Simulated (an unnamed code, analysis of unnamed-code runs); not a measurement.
## Ba2ZnF6 (I4/mmm): V_F (site 2), q = 0

Wanted: the geometry of V_F (site 2) at charge 0 in Ba2ZnF6 (I4/mmm), and the states that it brings. We take a cell of 54 host atoms with 1 F taken out.

Method: plane-wave PAW DFT, PBEsol; relaxation and single points of a defect supercell, in the unnamed code.

Most raw output is cut from this account.

### Step 1. Starting point

The cell holds 53 atoms: 12 Ba, 6 Zn and 35 F. Its edges and angles: a = 8.216 Å, b = 12.323 Å, c = 8.441 Å, α = 104.1°, β = 104.1°, γ = 90.0°. It derives from Ba2ZnF6 (space group I4/mmm). Nearest the centre at fractional (0.688, 0.459, 0.758): Zn39 at 1.93 Å, F44 at 2.83 Å, F41 at 2.84 Å, F18 at 2.85 Å, F50 at 2.87 Å, Ba28 at 2.89 Å, F43 at 2.89 Å, F17 at 2.91 Å.

Known beforehand: the electronic dielectric constant, (2.72, 2.72, 2.66), and the static one, (22.51, 22.51, 20.31), from a response run on this crystal (DFPT, PBEsol) at that run's own cell.

The cell's shortest repeat is 8.2 Å. The defect is built on the structure that the defect-free cell relaxes to from random displacements, which lies below the symmetric one at these k-points.

The run is spin-polarised, with the moment locked to 1 μB.

### Step 2. Relaxing the atoms, PBEsol

Each atom starts 0.05 Å or so off its site in a random direction. Forces are taken at the zone centre alone. The electron count is odd, so at least one spin is unpaired; this run locks the moment at 1 μB.

q0_M1.relax_smeared/input.yaml

```yaml
crystal:
  lattice:
    - [0.0, -8.21559587, 0.0]
    - [12.32339381, 0.0, 0.0]
    - [-2.05389897, 2.05389897, 7.92570126]
  atoms:
    - { symbol: Ba, position: [0.42395473, 0.28272228, 0.69474323] }
    - { symbol: Ba, position: [0.07714702, 0.05167193, 0.30799799] }
    - { symbol: Zn, position: [0.25452557, 0.1666222, -0.00010647] }
    - { symbol: F, position: [0.2668996, 0.21041729, 0.23666752] }
    - { symbol: F, position: [0.22267827, 0.12136423, 0.75998073] }
    - { symbol: F, position: [0.28542775, -0.00079468, 0.00690804] }
    - { symbol: F, position: [0.12389019, 0.25236777, 0.51293648] }
    - { symbol: F, position: [0.37592177, 0.0823624, 0.49175507] }
    - { symbol: F, position: [-0.01222451, 0.15887785, -0.04889434] }
    - { symbol: Ba, position: [0.42386805, 0.61534048, 0.6966615] }
    - { symbol: Ba, position: [0.07279649, 0.38424565, 0.30552644] }
    - { symbol: Zn, position: [0.24713371, 0.50122883, -0.00195162] }
    - { symbol: F, position: [0.31161117, 0.54081328, 0.24074714] }
    - { symbol: F, position: [0.18718903, 0.46601067, 0.75567711] }
    - { symbol: F, position: [0.28476724, 0.33353257, -0.00979315] }
    - { symbol: F, position: [0.12547869, 0.58405018, 0.4977165] }
    - { symbol: F, position: [0.374047, 0.41591205, 0.49790831] }
    - { symbol: F, position: [-0.00024535, 0.46449229, 0.0005078] }
    - { symbol: Ba, position: [0.4261571, 0.94962831, 0.69704093] }
    - { symbol: Ba, position: [0.07730203, 0.71731847, 0.30222717] }
    - { symbol: Zn, position: [0.24932545, 0.83206423, 0.00174033] }
    - { symbol: F, position: [0.32202855, 0.86815471, 0.24432917] }
    - { symbol: F, position: [0.18300761, 0.79323606, 0.7589177] }
    - { symbol: F, position: [0.19318314, 0.66708574, 0.00055415] }
    - { symbol: F, position: [0.12431915, 0.91564597, 0.49929388] }
    - { symbol: F, position: [0.37666453, 0.75042183, 0.50330202] }
    - { symbol: F, position: [0.00359752, 0.87000903, 0.01275485] }
    - { symbol: Ba, position: [0.91802041, 0.28488575, 0.69845747] }
    - { symbol: Ba, position: [0.57844666, 0.04710239, 0.29926834] }
    - { symbol: Zn, position: [0.74539291, 0.16661704, -0.00031576] }
    - { symbol: F, position: [0.84782175, 0.20118279, 0.23755999] }
    - { symbol: F, position: [0.66031691, 0.13279489, 0.75895019] }
    - { symbol: F, position: [0.71318561, -0.0033177, -0.0129484] }
    - { symbol: F, position: [0.62233623, 0.24824337, 0.48638889] }
    - { symbol: F, position: [0.87673651, 0.08439743, 0.5096113] }
    - { symbol: F, position: [0.51508751, 0.17600776, 0.06031722] }
    - { symbol: Ba, position: [0.92345722, 0.61585519, 0.69486812] }
    - { symbol: Ba, position: [0.57067472, 0.38536594, 0.29582898] }
    - { symbol: Zn, position: [0.75174999, 0.50167545, 0.00126451] }
    - { symbol: F, position: [0.80886557, 0.54329649, 0.24400094] }
    - { symbol: F, position: [0.71804816, 0.33576938, 0.00638044] }
    - { symbol: F, position: [0.62283689, 0.58290754, 0.49883997] }
    - { symbol: F, position: [0.86997494, 0.41615303, 0.4977314] }
    - { symbol: F, position: [0.49993032, 0.5332278, -0.00025274] }
    - { symbol: Ba, position: [0.92763981, 0.94781225, 0.70127805] }
    - { symbol: Ba, position: [0.57672162, 0.71776247, 0.3042902] }
    - { symbol: Zn, position: [0.75234437, 0.83165452, -0.00089764] }
    - { symbol: F, position: [0.80137653, 0.87540197, 0.2416708] }
    - { symbol: F, position: [0.69923223, 0.7879788, 0.7568153] }
    - { symbol: F, position: [0.80646433, 0.66671515, 0.00248241] }
    - { symbol: F, position: [0.62995315, 0.91741003, 0.50558753] }
    - { symbol: F, position: [0.87585913, 0.75022853, 0.49913601] }
    - { symbol: F, position: [0.49869596, 0.79923431, -0.00942876] }
  host:
    repeats: [1, 1, 1]
    atoms:
      - { symbol: Ba, position: [0.42395473, 0.28272228, 0.69474323] }
      - { symbol: Ba, position: [0.07714702, 0.05167193, 0.30799799] }
      # ... 52 more atoms of the perfect host
basis:
  ecutwfc: 420
  xc_grid: 2
hamiltonian:
  xc: pbesol
  pseudopotentials: { kind: paw, paw: { folder: soft_1 }, xc_functional: pbe }
kpoints:
  mp_grid: { grid: [1, 1, 1] }
magnetization:
  spin_polarized: true
  initial_magnetization: 1
  spin_locking: { lock_magnetization: hard }
scf:
  occupations: { method: fermi_dirac, width: 0.01 }
  max_iter: 100
output:
  forces: true
  charged_corrections:
    epsilon: [2.72, 2.72, 2.66]
    static_epsilon: [22.51, 22.51, 20.31]
    defect_position: [0.688379, 0.458836, 0.757967]
relax:
  f_tol: 0.01
  max_steps: 80
  random_displacement: { amplitude: 0.05, seed: 2956 }
checkpoint:
  write: "../q0_M1.relax_smeared.run"
  compress: false
  write_wavefunctions: true
  write_every: 100000
```

Run with:

```sh
$ dft run input.yaml --threads 4 --pin off --max-ram 7536MiB --backend cpu --events-out ev --progress --plain --runs-dir out
```

The job ended after 3.1 min (4 threads of Arm Neoverse V1, shared host; peak memory 1.6 GiB).

Relaxation path:

```csv
step,energy less that of the first step (eV),largest force component (eV/Å)
1,0.0000,1.9007
2,-0.0156,1.2104
3,-0.5523,0.2063
4,-0.5823,0.2540
5,-0.6097,0.0362
6,-0.6160,0.1289
7,-0.6217,0.0734
8,-0.6341,0.0443
9,-0.6365,0.1391
10,-0.6723,0.0457
11,-0.6581,0.2502
12,-0.6805,0.0204
13,-0.6853,0.0415
14,-0.6789,0.1330
15,-0.6878,0.0071
16,-0.6881,0.0119
17,-0.6880,0.0208
18,-0.6881,0.0032
```

Relaxation steps 11, 14, 17 were tried and not accepted.

The atoms that moved most (Å, from the sites as typed, ahead of the random displacement, the mean shift of all atoms taken out):

```csv
atom,dx,dy,dz,length
F41,-0.115,-0.707,-0.117,0.726
F18,0.445,-0.048,0.540,0.701
F36,0.467,-0.012,-0.443,0.644
F44,-0.397,0.064,-0.477,0.624
F9,-0.474,-0.024,0.397,0.619
F15,-0.056,0.595,0.021,0.598
F40,-0.072,0.357,-0.189,0.410
F13,-0.059,-0.360,-0.009,0.365
```

The largest force component ends at 0.0032 eV/Å, within the tolerance of 0.01 eV/Å. The energy fell by 0.69 eV, counted from the randomly displaced start.

The atoms nearest to the centre after the run:

```csv
atom,distance (Å)
Zn39,1.740
F44,2.548
F42,2.750
F34,2.785
F17,2.827
F50,2.836
F43,2.844
F41,2.862
```

### Step 3. Single point

This run also reports how far each state near the gap is spread, and the spin density at the nuclei.

q0_M1.point/input.yaml

```yaml
crystal:
  checkpoint: "../q0_M1.relax_smeared.run"
  host: checkpoint
basis:
  ecutwfc: 420
  xc_grid: 2
hamiltonian:
  xc: pbesol
  pseudopotentials: { kind: paw, paw: { folder: soft_1 }, xc_functional: pbe }
kpoints:
  mp_grid: { grid: [1, 1, 1] }
magnetization:
  spin_polarized: true
  initial_magnetization: 1
  spin_locking: { lock_magnetization: hard }
scf:
  occupations: { method: fermi_dirac, width: 0.01 }
  max_iter: 100
output:
  forces: true
  eigenvalues: true
  charged_corrections:
    epsilon: [2.72, 2.72, 2.66]
    static_epsilon: [22.51, 22.51, 20.31]
    defect_position: [0.688379, 0.458836, 0.757967]
  eigenstates: { localisation: true }
  populations: true
  efg: {}
  band_densities: [{ bands: [v1, v1] }, { bands: [c1, c1] }]
  write_density: true
  write_potential: true
  volumetric_format: npy
  elf: true
checkpoint:
  read: "../q0_M1.relax_smeared.run"
  write: "../q0_M1.point.run"
  compress: false
  write_wavefunctions: false
  write_every: 100000
```

Run time: 16 s. Hardware: 4 threads; peak memory 1.4 GiB; 60 s of CPU time.

States next to the filling edge at the first k-point, on the run's own zero (eigenstates.tsv). The participation number counts the atoms that a state is spread over, of 53; bands count from 0.

```csv
spin,band,energy (eV),occupation,participation,largest share on,share
down,212,5.014,1.00,12.5,Zn3,0.15
down,213,5.033,1.00,11.7,Zn12,0.17
down,214,5.298,1.00,16.2,Zn21,0.11
down,215,5.351,1.00,6.9,Zn12,0.30
down,216,5.426,1.00,12.7,Zn30,0.15
down,217,5.477,1.00,12.4,Zn47,0.18
down,218,9.469,0.00,6.2,Zn39,0.38
down,219,10.938,0.00,29.4,Zn39,0.08
down,220,11.792,0.00,28.8,Zn3,0.06
down,221,12.075,0.00,18.6,Zn12,0.15
down,222,12.251,0.00,33.4,Ba2,0.05
up,213,5.010,1.00,12.7,Zn21,0.17
up,214,5.289,1.00,16.4,Zn21,0.11
up,215,5.324,1.00,7.2,Zn12,0.29
up,216,5.423,1.00,12.5,Zn30,0.15
up,217,5.473,1.00,12.4,Zn47,0.18
up,218,8.596,1.00,4.5,Zn39,0.45
up,219,10.793,0.00,32.2,Zn3,0.06
up,220,11.743,0.00,29.7,Zn30,0.06
up,221,11.980,0.00,21.3,Zn12,0.13
up,222,12.210,0.00,32.6,Ba28,0.07
up,223,12.365,0.00,38.9,Zn30,0.06
```

Under PBEsol at the zone centre alone, the highest filled state is spin up, spread over 5 of 53 atoms, and the lowest empty one, 0.87 eV above it, is spin down, spread over 6 of 53 atoms.

Löwdin populations of the atoms near the centre, and their excess over far atoms of the same element, which can also hold differences between inequivalent host sites (the log counts sites from 0):

```csv
atom,distance from the centre (Å),electrons,excess
Zn39,1.74,10.861,0.385
F44,2.55,7.738,-0.018
F42,2.75,7.776,0.020
F34,2.78,7.777,0.021
F17,2.83,7.776,0.020
F50,2.84,7.745,-0.011
F43,2.84,7.774,0.018
F41,2.86,7.745,-0.011
```

The largest moments in the atoms' spheres: Zn39 0.08, F41 0.03, F50 0.03, F44 0.03, F18 0.03, F40 0.01 μB.

Isotropic hyperfine couplings from the contact spin densities (Fermi contact term with core polarisation, no dipolar part), the largest:

```csv
atom,isotope,distance from the centre (Å),contact spin density (e/Å³),A (MHz)
Zn39,67Zn,1.74,23.6,979.9
F44,19F,2.55,0.881,549.3
F41,19F,2.86,0.832,518.5
F50,19F,2.84,0.822,512.6
F18,19F,3.24,0.574,357.6
Ba28,137Ba,3.01,1.65,121.9
Ba37,137Ba,3.04,1.57,116.2
F40,19F,3.68,0.160,99.9
Ba1,137Ba,3.00,1.04,77.0
F13,19F,4.87,0.122,76.0
```

Spin density in the ab plane at fractional z = 0.758, through the centre, with atoms of Ba and F within 0.45 Å of it.

Ten even steps from '_' (-0.03 × 1e-2 e/Å³) to '@' (4.91 × 1e-2 e/Å³), each cell a mean:
```
______________________________________________
______________________________________________
______________________________________________
______________________________________________
______________________________________________
______________________________________________
______________________________________________
______________________________________________
______________________________________________
____________________________........__________
________________________..::::--==----::..____
________________________..--++**####**==::..__
______..________________..==**%%@@@@%%++--..__
________________________..--**%%@@@@##++--..__
________________________..::==++****++--::____
__________________________..::::--::::..______
______________________________________________
______________________________________________
______________________________________________
______________________________________________
______________________________________________
______________________________________________
______________________________________________
______________________________________________
```
Columns run along a (8.2 Å), rows up along b (12.3 Å). Atoms in or near the plane, at fractional coordinates: Ba at (0.42, 0.28), F at (0.19, 0.12), F at (0.15, 0.46), F at (0.19, 0.79), F at (0.69, 0.12), F at (0.68, 0.80).

Electrostatic potential energy in the ab plane at fractional z = 0.758, through the centre, with atoms of Ba and F within 0.45 Å of it. With pseudopotentials it is smooth inside the atoms' cores, unlike the true potential.

Values in eV, 13 rows by 16 columns, each cell a mean:
```
-19   3   9  10   7  -7 -33 -40 -21   2   9  10   7  -9 -34 -40
  2   8   9   8   9   6  -2  -5   2   8   5   3   9   5  -3  -5
 10  10 -20 -33  -5  11  10   9  10   8 -24 -31   0  11  10   9
  3   8   6   2   8   6   0  -1   5   9   9   8  10   7   1  -2
-24   0   9   9   5 -13 -37 -38 -16   4  10  10   7  -6 -33 -40
 -7   6  10  10   8  -1 -15 -17  -3   7  10  11   9   2 -13 -18
 10  -3 -24  -9  10  10   9   9  10  11  12  12  11  10   9   9
  9   3 -11  -1  11  10   8   8   9  11  11  12  11  10   8   7
-12   4  10  10   7  -5 -23 -26  -9   5  10  10   8  -1 -20 -26
-20   2   9  10   6 -11 -33 -35 -15   4  10  11   8  -5 -29 -36
  6   9   2  -3   7   7   3   2   7  10   5   2   9   8   4   2
 10   9 -19 -29  -2  11   9   9  10   8 -23 -31  -1  11   9   9
 -1   8  10  10  10   4  -7 -11  -1   7   9   8   9   3  -8 -11
```
Columns run along a (8.2 Å; values clipped at the 3rd and 97th percentile), rows up along b (12.3 Å). Atoms in or near the plane, at fractional coordinates: Ba at (0.42, 0.28), F at (0.19, 0.12), F at (0.15, 0.46), F at (0.19, 0.79), F at (0.69, 0.12), F at (0.68, 0.80).

Valence density in the ab plane at fractional z = 0.758, through the centre, with atoms of Ba and F within 0.45 Å of it. It is the smooth field of the valence electrons, not physical close to the nuclei.

Ten steps, logarithmic in the rise over the least value, from '_' (0 e/Å³) to '@' (10 e/Å³), each cell a mean:
```
++==..______..--++++++++==--..______::==++++++
++--..______..--==++++++==::..______::==++++++
--::............--======::....::::....::--====
....::==**++--............::++####++::........
__..==##@@@@**::________..--##@@@@##--..______
__..--**%%%%++::__________::++####++::________
::....--==--::..::----::......::::......::----
==--..______..--==++++++--..________..--==++++
++==::______..==++++++++==::________::==++++++
++==::______..--++++++++==::________..--++++++
--::..::....__..--====--::____________::--====
..::++****--..____......__________________....
..==%%@@@@**::________________________________
..--**%%%%++::________________________________
::..::----..__....::::::..____________..::::::
==--..______..::==++++==--..________..--==++++
++==::______..==++++++++==::________::==++++++
++==::______..--++++++++==::________::==++++++
==::..........::--======::..________..::======
....::==**++--..............--====--..........
__..==%%@@@@++::__________::**%%@@**--..______
__..==##@@%%++::________..--**@@@@##--..______
::....--==--::....::::::....--++++--::..::::::
==::..______..::==++++==--::..........--==++++
```
Columns run along a (8.2 Å), rows up along b (12.3 Å). Atoms in or near the plane, at fractional coordinates: Ba at (0.42, 0.28), F at (0.19, 0.12), F at (0.15, 0.46), F at (0.19, 0.79), F at (0.69, 0.12), F at (0.68, 0.80).

### Step 4. A variation

The first relaxation is repeated from another random start, with a change in its input.

q0_M1.try0/input.yaml

```yaml
crystal:
  lattice:
    - [0.0, -8.21559587, 0.0]
    - [12.32339381, 0.0, 0.0]
    - [-2.05389897, 2.05389897, 7.92570126]
  atoms:
    - { symbol: Ba, position: [0.42395473, 0.28272228, 0.69474323] }
    - { symbol: Ba, position: [0.07714702, 0.05167193, 0.30799799] }
[... 7 atom lines left out ...]
    - { symbol: Ba, position: [0.42386805, 0.61534048, 0.6966615] }
[... 6 atom lines left out ...]
    - { symbol: F, position: [0.374047, 0.41591205, 0.49790831] }
    - { symbol: F, position: [-0.00024535, 0.46449229, 0.0005078] }
[... 9 atom lines left out ...]
    - { symbol: Ba, position: [0.91802041, 0.28488575, 0.69845747] }
[... 8 atom lines left out ...]
    - { symbol: Ba, position: [0.92345722, 0.61585519, 0.69486812] }
[... 1 atom line left out ...]
    - { symbol: Zn, position: [0.75174999, 0.50167545, 0.00126451] }
[... 1 atom line left out ...]
    - { symbol: F, position: [0.71804816, 0.33576938, 0.00638044] }
    - { symbol: F, position: [0.62283689, 0.58290754, 0.49883997] }
    - { symbol: F, position: [0.86997494, 0.41615303, 0.4977314] }
    - { symbol: F, position: [0.49993032, 0.5332278, -0.00025274] }
[... 5 atom lines left out ...]
    - { symbol: F, position: [0.80646433, 0.66671515, 0.00248241] }
[... 2 atom lines left out ...]
    - { symbol: F, position: [0.49869596, 0.79923431, -0.00942876] }
  host:
    repeats: [1, 1, 1]
    atoms:
      - { symbol: Ba, position: [0.42395473, 0.28272228, 0.69474323] }
      - { symbol: Ba, position: [0.07714702, 0.05167193, 0.30799799] }
      # ... 52 more atoms of the perfect host
basis:
  ecutwfc: 420
  xc_grid: 2
hamiltonian:
  xc: pbesol
  pseudopotentials: { kind: paw, paw: { folder: soft_1 }, xc_functional: pbe }
kpoints:
  mp_grid: { grid: [1, 1, 1] }
magnetization:
  spin_polarized: true
  initial_magnetization: 1
  spin_locking: { lock_magnetization: hard }
scf:
  occupations: { method: fermi_dirac, width: 0.2 }
  max_iter: 100
output:
  forces: true
  charged_corrections:
    epsilon: [2.72, 2.72, 2.66]
    static_epsilon: [22.51, 22.51, 20.31]
    defect_position: [0.688379, 0.458836, 0.757967]
relax:
  f_tol: 0.01
  max_steps: 40
  random_displacement: { amplitude: 0.05, seed: 3056 }
```

The job ended after 3.1 min (4 threads; peak memory 1.6 GiB; 12 min of CPU time).

What was changed: wide smearing. The energy moves by 1.7 meV alone, so this change doesn't matter here.

### Step 5. What came out

```json
{
  "charge": "0",
  "total moment": "1.00 μB, locked in the input",
  "energy gained in the first finished relaxation of this state as set up": "0.69 eV, from the randomly displaced start",
  "largest displacement from the ideal sites": "0.73 Å",
  "atoms nearest to the centre": "Zn 1.74, F 2.55, F 2.75, F 2.78, F 2.83, F 2.84, F 2.84, F 2.86 Å",
  "highest filled state at the first k-point": "spin up, spread over 5 of 53 atoms",
  "lowest empty state at the first k-point": "0.87 eV above it, spin down, spread over 6 of 53 atoms",
  "largest contact hyperfine coupling": "980 MHz (67Zn, Zn39)"
}
```

At charge 0 the cell relaxes by 0.69 eV from its start (a figure that depends in part on that start) in its first finished relaxation; after the last one (PBEsol) atoms stand up to 0.73 Å from the ideal sites; at the first k-point the highest filled state is spread over 5 of 53 atoms and the lowest empty one lies 0.87 eV above it. The energy fell by 0.688 eV from the randomly displaced start; against the sites as typed, F41 ends farthest off, by 0.73 Å, once the mean shift is taken out. Atoms in the farther half of the cell moved by 0.10 Å (median): the host may distort by itself, the coarse k-points may move its atoms, or the cell is too small for the defect's strain, so these moves and energies may not be those of an isolated defect. Keep in mind: sampling at the zone centre alone can move energies of charged and open-shell states by tenths of an eV or more in cells of this size; the images are only 8.2 Å apart; PBEsol makes the gap too small and tends to spread out bound carriers; spin–orbit coupling, which can matter with heavy atoms, is left out.

[Logs are printed without paths, hosts, clocks, repeated set-up lines and the standing remarks that a program may print on its own settings, such as how far it seeks lower states.]

[Hosts, paths, dates, database ids (printed as entryN), source tags and the programs' standing remarks are cut or masked in the printed files.]

[A defect's name tells the site on which it was built; relaxed atoms can leave that site.]

[For some hosts the program warned that the k-mesh of the response run may be too coarse for force constants and the static dielectric constant; such warnings are not shown here.]
